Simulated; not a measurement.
System: GdCuSb2, space group P4/nmm.

```
Gd Cu Sb
1.0
     4.30353    0.00000    0.00000
     0.00000    4.30353    0.00000
     0.00000    0.00000    9.99835
Gd Cu Sb
2 2 4
Direct
  0.00000 0.50000 0.75268
  0.50000 0.00000 0.24732
  0.00000 0.00000 0.50000
  0.50000 0.50000 0.50000
  0.00000 0.50000 0.34541
  0.50000 0.00000 0.65459
  0.00000 0.00000 0.00000
  0.50000 0.50000 0.00000
```

Level of theory: PBEsol with U = 6 eV on Gd f; plane-wave spin-polarised DFT, collinear, default PAW files, self-consistent single point. Settings: cutoff 420 eV, 10×10×6 k-mesh, Fermi-Dirac occupations, smearing width 0.15 eV, initial order antiferro +-, supercell matrix ([1, 0, 0], [0, 1, 0], [0, 0, 1]), start orbitals atoms, PAW set soft 2, starting moments 7 -7 0 0 0 0 0 0 μB. Functional: PBEsol with U = 6 eV on Gd f. The cell is a computed entry of a database, at its computed volume; whether it is the phase that this substance takes at low temperature was not checked, so the results belong to this structure alone. The 4f shell is half filled, so it carries no orbital moment to first order.

Predict the site moment.

By Hund's rule a half-filled 4f shell holds seven parallel spins, so Gd carries about 7 μB. Opposed moments of equal size cancel, so the cell has no net moment. Symmetry leaves 4 kinds of site among the 8 atoms, and equivalent atoms carry values of equal size. Of the site moment by atom, the largest in size is 7.11 μB, on Gd1.

Site moment by atom:

```tsv
atom	site moment (μB)
Gd1	7.11
Gd2	-7.11
Cu3	0.00
Cu4	0.00
Sb5	0.02
Sb6	-0.02
Sb7	0.00
Sb8	0.00
```

Measured cost: 2.1 min on 4 threads of Arm Neoverse V2, shared host (SCF, PBEsol+U, spin-polarised, GdCuSb2, 8 atoms, k-mesh 10×10×6, cutoff 420 eV).

[Logs and program files are shortened in this print: banners, set-up blocks, solver, clock and traceback lines can be left out without a mark of their own.]

[Logs are printed without paths, hosts, clocks, repeated set-up lines and the standing remarks that a program may print on its own settings, such as how far it seeks lower states.]

[Hosts, paths, dates, database ids (printed as entryN), source tags and the programs' standing remarks are cut or masked in the printed files.]

[Where a cell is said to come from a database of computed structures, the database is the Materials Project.]
